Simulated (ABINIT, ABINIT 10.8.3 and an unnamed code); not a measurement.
**KZnF3 (Pm-3m): one GW calculation in two programs**

Aim: repeat a many-body step on KZnF3 (Pm-3m) in a second program.

Main program and level: ABINIT 10.8.3 and the unnamed code; LDA and many-body steps on it, plane waves.

Most raw output is cut from this account.

## Step 1: Set-up

The structure is cubic, space group Pm-3m (No. 221). Conventional cell: a = 4.050 Å, b = 4.050 Å, c = 4.050 Å, α = 90.00°, β = 90.00°, γ = 90.00°. Nearest to K lie 12 F at 2.86 Å. Zn has 6 F at 2.03 Å nearest. Nearest to F lie 2 Zn at 2.03 Å and 4 K at 2.86 Å. Farther neighbours and most contacts between anions are not listed.

The cell and positions come from the Crystallography Open Database and are kept as given unless a step says otherwise.

## Step 2: Empty states on the mesh, 2×2×2 mesh, 83 bands

This step: ABINIT 10.8.3; DFT, LDA, plane waves, norm-conserving pseudopotentials.

The sums over transitions need many empty states on a uniform mesh; this step solves for them.

run.abi reads:

```
acell 3*1.0 Angstrom
rprim 
  4.050000000000 0.000000000000 0.000000000000
  0.000000000000 4.050000000000 0.000000000000
  0.000000000000 0.000000000000 4.050000000000
ntypat 3
znucl 19 30 9
natom 5
typat 1 2 3 3 3
xred 
  0.000000000000 0.000000000000 0.000000000000
  0.500000000000 0.500000000000 0.500000000000
  0.500000000000 0.500000000000 0.000000000000
  0.000000000000 0.500000000000 0.500000000000
  0.500000000000 0.000000000000 0.500000000000
pp_dirpath "pseudos"
pseudos "K.upf, Zn.upf, F.upf"
ecut 36
ngkpt 2 2 2
nshiftk 1
shiftk 0 0 0
kptopt 1
chksymbreak 0
irdden 1
istwfk *1
nband 83
prtvol 0
optdriver 6
gwr_task "HDIAGO"
paral_kgb 0
occopt 1
indata_prefix "in"
outdata_prefix "out"
tmpdata_prefix "tmp"
```

Started as:

```console
$ OMP_NUM_THREADS=1 mpirun -n 56 abinit run.abi > log
```

Numbers from this step:

* gap: 3.736 eV
* k of the valence top: 0.5, 0.5, 0.5
* k of the conduction bottom: 0, 0, 0
* least direct gap: 5.433 eV
* k points computed: 4
* lowest point of the top converged band, above the valence top: 43.59 eV

On this mesh the gap is 3.736 eV.

The density comes from a self-consistent run that is not shown.

## Step 3: Screening, 2×2×2 mesh, 75 bands, screening to 122.5 eV

The RPA dielectric matrix is built and inverted for each q.

This step: RPA screening on LDA, plane waves, norm-conserving pseudopotentials.

run.abi, as its differences from that of step 2:

```diff
@@ -23,10 +23,12 @@
 chksymbreak 0
-irdden 1
 istwfk *1
-nband 83
-prtvol 0
-optdriver 6
-gwr_task "HDIAGO"
-paral_kgb 0
 occopt 1
+irdwfk 1
+optdriver 3
+nband 75
+ecuteps 4.5
+inclvkb 2
+awtr 1
+symchi 1
+fftalg 112
 indata_prefix "in"
```

This step gave:

```yaml
eps_infinity_with_local_fields_on_this_mesh_along_the_program_s_q_direction: 2.382
the_same_without_local_fields: 2.517
plasma_frequency: 32.22 eV
plane_waves_in_the_screening_matrix: 203
```

Local fields lower ε∞ by 5 %. On a Γ-centred mesh this coarse the value itself is usually too large, while a short band sum pulls it down.

## Step 4: ABINIT, norm-conserving, Godby-Needs plasmon pole

The self-energy is evaluated for the states that the input lists, and the levels follow from it, in one-shot runs by the linearised quasiparticle equation.

This step: G0W0 on LDA, plane waves, norm-conserving pseudopotentials.

run.abi, as its differences from that of step 3:

```diff
@@ -26,9 +26,18 @@
 irdwfk 1
-optdriver 3
+optdriver 4
 nband 75
+gwcalctyp 0
+ecutsigx 36
+symsigma 1
+nkptgw 2
+kptgw 
+  0.5000000000 0.5000000000 0.5000000000
+  0.0000000000 0.0000000000 0.0000000000
+bdgw 
+  24 28
+  23 28
 ecuteps 4.5
-inclvkb 2
-awtr 1
-symchi 1
-fftalg 112
+irdscr 1
+ppmodel 1
+fftgw 11
 indata_prefix "in"
```

Numbers from this step:

```yaml
g0w0_gap_on_the_points_computed: 7.807 eV
starting_gap_on_the_mesh: 3.736 eV
k_of_the_valence_top: 0.5, 0.5, 0.5
k_of_the_conduction_bottom: 0, 0, 0
z_at_the_valence_top: 0.82
z_at_the_conduction_bottom: 0.874
least_direct_g0w0_gap_on_the_computed_points: 9.391 eV
```

The gap on the mesh goes from 3.74 eV to 7.81 eV, a correction of +4.07 eV.

## Step 5: unnamed code, norm-conserving, Godby-Needs plasmon pole

This step: unnamed code; G0W0 on LDA, plane waves, norm-conserving pseudopotentials.

Now the one-shot GW correction: screening in the RPA, then the self-energy of the levels asked for.

input.yaml reads:

```yaml
crystal:
  lattice:
    - [4.05, 0.0, 0.0]
    - [0.0, 4.05, 0.0]
    - [0.0, 0.0, 4.05]
  atoms:
    - { symbol: K, position: [0.0, 0.0, 0.0] }
    - { symbol: Zn, position: [0.5, 0.5, 0.5] }
    - { symbol: F, position: [0.5, 0.5, 0.0] }
    - { symbol: F, position: [0.0, 0.5, 0.5] }
    - { symbol: F, position: [0.5, 0.0, 0.5] }
kpoints:
  mp_grid: { grid: [2, 2, 2] }
hamiltonian:
  xc: lda
  pseudopotentials: { kind: nc, accuracy: standard }
scf:
  occupations: { method: fixed }
gw:
  n_empty_bands: 50
  ecut_chi: 122.45
  qp_bands: [v2, c2]
  qp_kpoints: [[0.5, 0.5, 0.5], [0.0, 0.0, 0.0]]
  screening: { model: godby_needs }
  pair_densities: pseudo
  plasmon_pole_fit_frequency: 32.2151
basis:
  ecutwfc: 979.61
```

Started as:

```console
$ dft run input.yaml --threads 56 --pin off --max-ram 73728MiB --backend cpu --events-out ev --progress --plain --runs-dir out
```

It took 1.3 s on 56 threads; peak memory 0.44 GiB; 33 s of CPU time.

Numbers from this step:

* G0W0 gap on the points computed: 7.941 eV
* starting gap on the mesh: 3.737 eV
* Z at the valence top: 0.8145
* Z at the conduction bottom: 0.8686
* k of the valence top: -0.5, -0.5, -0.5
* k of the conduction bottom: 0, 0, 0
* gap by the linearised equation: 7.982 eV

Against G0W0 in ABINIT (2×2×2 mesh, 75 bands, screening to 122.5 eV, Godby-Needs plasmon pole), the gap moves by +0.134 eV.

## Step 6: Side by side

Times are wall times on the hardware named with each run, good to a factor of about two.

```tsv
run	mesh	bands	screening cutoff (eV)	DFT gap (eV)	gap on the mesh (eV)	direct (eV)	ε∞ used	time
ABINIT, norm-conserving, Godby-Needs plasmon pole	2×2×2	75	122.5	3.736	7.807	9.391	2.38	-
unnamed code, norm-conserving, Godby-Needs plasmon pole	2×2×2	75	122.45	3.737	7.941	-	2.41	1.3 s
```

## Step 7: Results

```json
{"ABINIT, norm-conserving, Godby-Needs plasmon pole": "7.807 eV", "unnamed code, norm-conserving, Godby-Needs plasmon pole": "7.941 eV", "known limits": "not at the basis limit; d shell near the gap, gap tends to lie low; coarse k mesh"}
```

**Reading.** The unnamed code, norm-conserving, Godby-Needs plasmon pole lies +0.134 eV from ABINIT, norm-conserving, Godby-Needs plasmon pole; the starts differ by +0.001 eV and the shifts by +0.133 eV. The unnamed code solves the quasiparticle equation for its root while ABINIT linearises it; linearised, the unnamed code gives 7.982 eV, +0.176 eV from ABINIT. The unnamed code builds its density on the GW mesh itself and its time holds the whole chain; ABINIT read a density from a denser mesh. Bands and cutoff are finite, so the gap is not at the basis limit. The miss can reach some tenths of an eV and take either sign; the mesh is an error of its own. In the G0W0 runs levels were corrected at 2 k points alone, so a gap called «on the mesh» is the least over those, and an edge elsewhere would be missed. Mesh or cutoff lie under what a gap needs, so these runs test behaviour and cost; their gaps are not to be quoted. The 2×2×2 mesh is coarse for this cell (its supercell is 8 Å along the shortest edge). The RPA ε∞ on it, from the LDA start, is 2.41; such meshes misread the long-range screening, most where the gap is narrow. This is the ideal cubic cell; many perovskites, halides above all, are cubic only on average, and local tilts or off-centring can widen the gap. A d shell, filled or nearly so, lies near the gap. One-shot GW converges very slowly in bands there, not always from below, and on a semilocal start the gap tends to come out low; starts rich in exact exchange can overshoot instead.

[Paths, hosts, dates, memory and timing lines, banners, echoed tables and standing remarks are left out of the program output.]

[Logs are printed without paths, hosts, clocks, repeated set-up lines and the standing remarks that a program may print on its own settings, such as how far it seeks lower states.]

[Runs of the session that timed out or met a known fault of the program may be left out.]

[Hosts, paths, dates, database ids (printed as entryN), source tags and the programs' standing remarks are cut or masked in the printed files.]

[G0W0 gaps are taken among the corrected bands and points alone; a level outside them can change the order at an edge.]

[Where the unnamed code stands beside ABINIT at settings called matched, ABINIT's density can come from a denser mesh and the files from another edition; pairs whose starting gaps differed by over 0.03 eV were left out, so agreement reads better than it is.]
